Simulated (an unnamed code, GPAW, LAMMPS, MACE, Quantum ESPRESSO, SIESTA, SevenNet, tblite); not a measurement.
## Running liquid 67SiO2-18Na2O-15SrO (mol %) at 2550 K (111 atoms) with tblite

How near does tblite come to plane waves for liquid 67SiO2-18Na2O-15SrO (mol %) at 2550 K (111 atoms)?

Program: tblite 0.8.0. Level of theory: the method is named at each step. Results are calculated unless marked as measured.

## (1) Set-up

The cell holds 111 atoms: 26 Si, 14 Na, 6 Sr and 65 O. Its edges and angles: a = 12.686 Å, b = 12.686 Å, c = 12.686 Å, α = 90.0°, β = 90.0°, γ = 90.0°. 111 atoms (26 Si, 14 Na, 6 Sr, 65 O) placed at random at 2.73 g/cm³, melted at 4000 K for 10 ps at fixed volume with the Morse and Coulomb pair potential with partial charges (Pedone, Malavasi, Menziani, Cormack and Segre, J. Phys. Chem. B 110, 11780 (2006)). Snapshot at the end of a hold of 10 ps at 2550 K and zero pressure.

The yardstick, on the same geometry:

```
method                                           : Kohn-Sham DFT, PBE, PAW, plane waves (unnamed code); cutoff 420 eV, Γ point, fermi-dirac smearing of 0.05 eV; PAW set soft_2
r.m.s. force component                           : 2.641 eV/Å
longest force                                    : 15.23 eV/Å
pressure                                         : 1.682 GPa
spacing of highest filled and lowest empty level : 0.2587 eV
SCF cycles                                       : 17
time                                             : 40 s on 4 threads of Arm Neoverse V2, shared host
CPU time                                         : 2.6 min
```

## (2) GFN1-xTB

Method: GFN1-xTB tight binding, diagonalisation.

run.py reads:

```python
import numpy as np
from ase.io import read
from tblite.ase import TBLite

atoms = read("structure.xyz")
atoms.calc = TBLite(method="GFN1-xTB", electronic_temperature=580, accuracy=1.0, max_iterations=250, mixer_damping=0.4, verbosity=1)
energy = atoms.get_potential_energy()
forces = atoms.get_forces()
print(f"energy {energy:.6f} eV")
print("forces (eV/A)")
for i, (a, f) in enumerate(zip(atoms, forces)):
    print(f"{i:4d} {a.symbol:2s} {f[0]:10.5f} {f[1]:10.5f} {f[2]:10.5f}")
stress = -atoms.get_stress(voigt=False) * 160.21766
print("stress (GPa, compression positive)")
for row in stress:
    print(" ".join(f"{x:10.4f}" for x in row))
print("charges (e)")
print(np.array2string(atoms.get_charges(), precision=4, suppress_small=True, max_line_width=110, threshold=100000))
```

structure.xyz reads:

```xyz
111
Lattice="12.68591 0.00000 0.00000 0.00000 12.68591 0.00000 0.00000 0.00000 12.68591" Properties=species:S:1:pos:R:3 pbc="T T T"
Si 6.56724 8.94344 8.60346
Si 4.96831 10.95872 7.61548
Si 5.85670 6.81982 6.01020
Si 10.28840 2.87919 6.62674
Si 6.57739 10.92460 4.56173
Si 4.35571 12.02865 1.03352
Si 1.78161 5.72832 9.31590
Si 4.22669 8.90602 0.81076
Si 0.06698 10.59616 9.08590
Si 9.19043 4.89422 2.37150
Si 11.90433 7.63578 8.94712
Si 2.42314 9.29408 7.66229
Si 8.87240 0.78348 8.20182
Si 10.16370 5.34356 7.97779
Si 6.49468 3.39602 1.78300
Si 6.02758 8.30204 3.33018
Si 1.56519 12.55461 2.79978
Si 8.89714 8.04325 2.30896
Si 1.17649 10.06018 4.78462
Si 3.42418 1.29954 7.78293
Si 2.47172 6.28574 6.68966
Si 1.19666 8.22263 2.23132
Si 4.31841 7.23833 10.60441
Si 2.99958 1.88741 4.73248
Si 5.74253 1.06968 3.21829
Si 8.30521 4.76166 5.26262
Na 10.20620 10.46194 2.95937
Na 9.26642 8.63707 11.46565
Na 6.44419 3.50829 7.44993
Na 11.37634 2.35907 2.94503
Na 9.77982 10.33153 8.03690
Na 12.01356 1.29764 9.26642
Na 9.21669 2.16992 0.03717
Na 0.82344 3.84878 7.40730
Na 0.96324 10.88654 0.15337
Na 8.26309 4.77079 10.71084
Na 3.54698 6.27750 0.20906
Na 10.25427 11.91144 11.37901
Na 11.92970 7.89850 12.03880
Na 2.74663 11.48252 10.42782
Sr 10.90620 11.78153 5.69229
Sr 12.11923 5.11648 4.24775
Sr 2.76210 5.09187 3.52859
Sr 3.66750 3.57210 11.65962
Sr 10.08822 8.15907 5.85138
Sr 6.30211 0.72132 10.57891
O 5.47778 7.35504 4.56896
O 2.74751 12.18126 1.91824
O 1.47613 6.69689 2.18515
O 0.16035 0.50185 2.17018
O 1.71552 10.08644 8.75632
O 2.24033 5.28774 7.96498
O 4.22339 6.36769 6.19364
O 7.87376 1.83172 7.89634
O 6.12374 12.55042 4.27020
O 5.87624 10.49226 8.77966
[... 51 atom lines left out ...]
O 12.37092 9.78794 5.67289
O 6.01528 10.69460 6.33255
O 0.97174 11.41567 3.89990
O 6.81246 2.04294 2.82693
```

On the command line:

```sh
OMP_NUM_THREADS=1 python run.py > output.txt
```

What it wrote:

```text
------------------------------------------------------------
  cycle        total energy    energy error   density error
------------------------------------------------------------
      1     -314.6348552433  -3.1645474E+02   1.0340297E+00
      2      4522.881322259   4.8375162E+03   3.0780634E+00
      3      2125.296745246  -2.3975846E+03   1.8173565E+00
      4     -116.9692700862  -2.2422660E+03   6.5889413E-01
      5     -102.7152011992   1.4254069E+01   7.0035937E-01
      6     -232.1763873336  -1.2946119E+02   4.2016749E-01
      7     -346.3960028145  -1.1421962E+02   2.3178619E-01
      8     -361.9271076782  -1.5531105E+01   1.8718971E-01
      9     -371.4185332290  -9.4914256E+00   1.3083827E-01
     10     -369.3203589048   2.0981743E+00   8.2337634E-02
     11     -353.8973959047   1.5422963E+01   1.4840817E-01
     12     -352.1835714423   1.7138245E+00   1.5796924E-01
     13     -363.5402480897  -1.1356677E+01   1.0443320E-01
     14     -369.6368887043  -6.0966406E+00   5.1907381E-02
     15     -371.2030765196  -1.5661878E+00   2.2631785E-02
     16     -371.2826026115  -7.9526092E-02   1.9315575E-02
     17     -371.5561154921  -2.7351288E-01   8.1365114E-03
     18     -371.5923952221  -3.6279730E-02   4.3774801E-03
     19     -371.6039462077  -1.1550986E-02   2.1604496E-03
     20     -371.6058047331  -1.8585254E-03   5.4199085E-04
     21     -371.6057495919   5.5141246E-05   2.8663267E-04
     22     -371.6056024623   1.4712961E-04   4.8607589E-04
     23     -371.6057023119  -9.9849604E-05   3.5514637E-04
     24     -371.6057861625  -8.3850616E-05   1.8218610E-04
     25     -371.6058095107  -2.3348219E-05   9.1987117E-05
     26     -371.6058153538  -5.8431326E-06   4.2140355E-05
     27     -371.6058167911  -1.4373216E-06   9.2283263E-06
     28     -371.6058167794   1.1713439E-08   8.9109971E-06
------------------------------------------------------------
energy -10111.909329 eV
forces (eV/A)
   0 Si   -1.73890   -0.40553    0.38056
   1 Si   -0.84387    1.78588   -3.42841
   2 Si   -1.21748   -0.15370    2.14902
   3 Si   -1.03612   10.89163   -7.42967
   4 Si    0.08427    2.71551    4.60486
   5 Si   -4.63458    2.12202   -3.14390
   6 Si   -0.19617    0.62562    6.68958
   7 Si   -3.39352    0.33087    1.17049
   8 Si    1.18422   -0.78344    0.90364
   9 Si   -4.46075   -0.64601   -1.88816
  10 Si   -0.06143    2.47591    5.44926
  11 Si    3.39037    3.23469   -4.06406
  12 Si    3.61306   -1.21443    1.60595
  13 Si    1.41990    2.40385   -4.87600
  14 Si    3.07655   -3.56821   -4.63756
  15 Si   -5.74384   -2.44582   -0.47562
  16 Si   -4.06893    1.03304    3.59144
  17 Si    0.45495   -4.39977    2.95928
  18 Si   -4.75592   -0.08219    0.42257
  19 Si    9.12417    1.58734   -1.27149
  20 Si    2.26171    1.22888   -0.73531
  21 Si    1.26383    1.15818   -1.36180
  22 Si    3.64793   -1.48699    5.79313
  23 Si    1.04072    1.05906    0.84617
[...]
103 O    -6.12084   -2.17584   -2.46011
 104 O     0.16088   -1.00391    0.46736
 105 O     5.35038   -2.43179   -0.64750
 106 O     0.54935   -3.59091   -0.77222
 107 O    -1.95820    0.91381   -1.45875
 108 O    -0.32490    1.49523   -2.20427
 109 O    -0.89819   -0.47290   -0.68087
 110 O     3.97028    3.37543   -1.38906
stress (GPa, compression positive)
   -3.7233     1.1473    -0.1895
    1.1473    -1.3969    -1.0301
   -0.1895    -1.0301    -3.3313
charges (e)
[ 0.8327  0.8345  0.8496  0.7866  0.8228  0.7775  0.7788  0.8103  0.753   0.7598  0.7775  0.8577  0.6949
  0.7966  0.7918  0.8444  0.75    0.7401  0.7877  0.7451  0.831   0.7254  0.7602  0.7698  0.8351  0.8135
  0.8845  0.8609  1.0004  0.8558  0.9756  0.9068  0.8014  1.0309  0.8939  0.8994  0.9656  0.7758  0.9154
  0.9681  0.9651  1.0093  1.0139  0.9377  1.0184  0.9427 -0.4308 -0.4729 -0.8002 -0.8708 -0.4783 -0.4872
 -0.5022 -0.6986 -0.4429 -0.5062 -0.4511 -0.7473 -0.5127 -0.8765 -0.7399 -0.4761 -0.5193 -0.4724 -0.8151
 -0.7829 -0.4488 -0.4073 -0.7148 -0.7559 -0.5267 -0.8754 -0.39   -0.4938 -0.5483 -0.7667 -0.3861 -0.5184
 -0.459  -0.8018 -0.7596 -0.853  -0.8841 -0.6548 -0.4724 -0.5383 -0.6041 -0.7443 -0.5445 -0.762  -0.4418
 -0.4639 -0.7689 -0.4861 -0.5004 -0.8572 -0.459  -0.8019 -0.4336 -0.7092 -0.6102 -0.7952 -0.7612 -0.4589
 -0.4629 -0.4319 -0.4388 -0.8237 -0.4687 -0.5107 -0.4702]
```

Banners, paths, timers and routine set-up lines are dropped from the logs unmarked, and long logs keep their key lines alone; longer cuts are marked.

Against the reference:

* r.m.s. force component: 2.616 eV/Å
* r.m.s. difference of force components: 626.6 meV/Å
* longest difference of force vectors: 3041 meV/Å
* force difference over r.m.s. force: 23.72 %
* slope of forces against the reference's: 0.9623
* correlation of force components: 0.9716
* pressure: -2.817 GPa
* pressure difference: -4.5 GPa

Length of the force difference by element (eV/Å):

```tsv
element	atoms	mean	most
Na	14	0.85	2.1
O	65	0.76	3.0
Si	26	1.4	2.3
Sr	6	0.80	1.3
```

The surroundings of O95, which bears the longest force, nearest first, numbered as they follow in the input and with coordinates relative to it.

```tsv
atom	x	y	z	distance (Å)	Mulliken charge (e)	Fx	Fy	Fz (eV/Å)
O95	0.00	0.00	0.00	0.00	-0.50	0.33	-13.71	8.70
Si4	0.07	1.04	-0.91	1.39	0.79	-1.04	10.89	-7.43
Si13	-1.35	-1.06	0.66	1.84	0.69	3.61	-1.21	1.61
O75	0.76	2.14	0.24	2.28	-0.55	1.77	1.34	-0.66
O54	-2.35	-0.01	0.36	2.37	-0.70	-6.77	3.68	0.38
Na32	1.79	-0.54	1.73	2.55	0.91	-0.05	-0.24	-0.91
O103	1.13	1.14	-1.99	2.56	-0.76	3.08	-0.09	-4.81
O60	-0.81	-1.08	2.20	2.58	-0.88	0.01	-0.80	3.61
O59	-1.56	1.49	-1.56	2.66	-0.51	0.65	-0.51	-0.84
O90	-1.28	-2.40	-0.10	2.72	-0.76	1.16	-3.36	-1.75
```

Atoms are counted from 1 here, from 0 in the log.

Forces lie 24 % from the reference's.

## (3) Another try, on a changed input

run.py reads:

```python
import numpy as np
from ase.io import read
from tblite.ase import TBLite

atoms = read("structure.xyz")
atoms.calc = TBLite(method="GFN3-xTB", electronic_temperature=580, accuracy=1.0, max_iterations=250, mixer_damping=0.4, verbosity=1)
energy = atoms.get_potential_energy()
forces = atoms.get_forces()
print(f"energy {energy:.6f} eV")
print("forces (eV/A)")
for i, (a, f) in enumerate(zip(atoms, forces)):
    print(f"{i:4d} {a.symbol:2s} {f[0]:10.5f} {f[1]:10.5f} {f[2]:10.5f}")
print("charges (e)")
print(np.array2string(atoms.get_charges(), precision=4, suppress_small=True, max_line_width=110, threshold=100000))
```

structure.xyz is that of step 2.

What it wrote:

```text
tblite.exceptions.TBLiteValueError: Method 'GFN3-xTB' is not available for this calculator
```

The program stopped at the start. The fault in the input: an unknown method (method GFN3-xTB).

## (4) Outcome

```yaml
force_difference_from_the_reference: tblite GFN1-xTB, 24 %
```

What this shows: Tight binding differs by 24 % (tblite GFN1-xTB); it is another model, with fitted parameters of its own, and the xTB methods hold dispersion. Its pressure misses by -4.5 GPa. Periodic xTB results under one method name differ between programs and library versions. The frame stands for 2550 K, but pressures are static and levels are smeared at 580 K, under the temperature of the frame, which matters where levels are partly filled. The network of bonds at the start is that of the classical potential that made the cell, and needn't be the one that DFT or experiment would give. The electronic-structure runs sample only Γ, in a cell whose shortest periodic width is 13 Å.

[Also dropped from logs without a mark: logging warnings of Python, and SIESTA's first energy breakdown and zero terms.]

[Logs are printed without paths, hosts, clocks, repeated set-up lines and the standing remarks that a program may print on its own settings, such as how far it seeks lower states.]

[Hosts, paths, dates, database ids (printed as entryN), source tags and the programs' standing remarks are cut or masked in the printed files.]

[This study's Quantum ESPRESSO runs used version 7.5.]
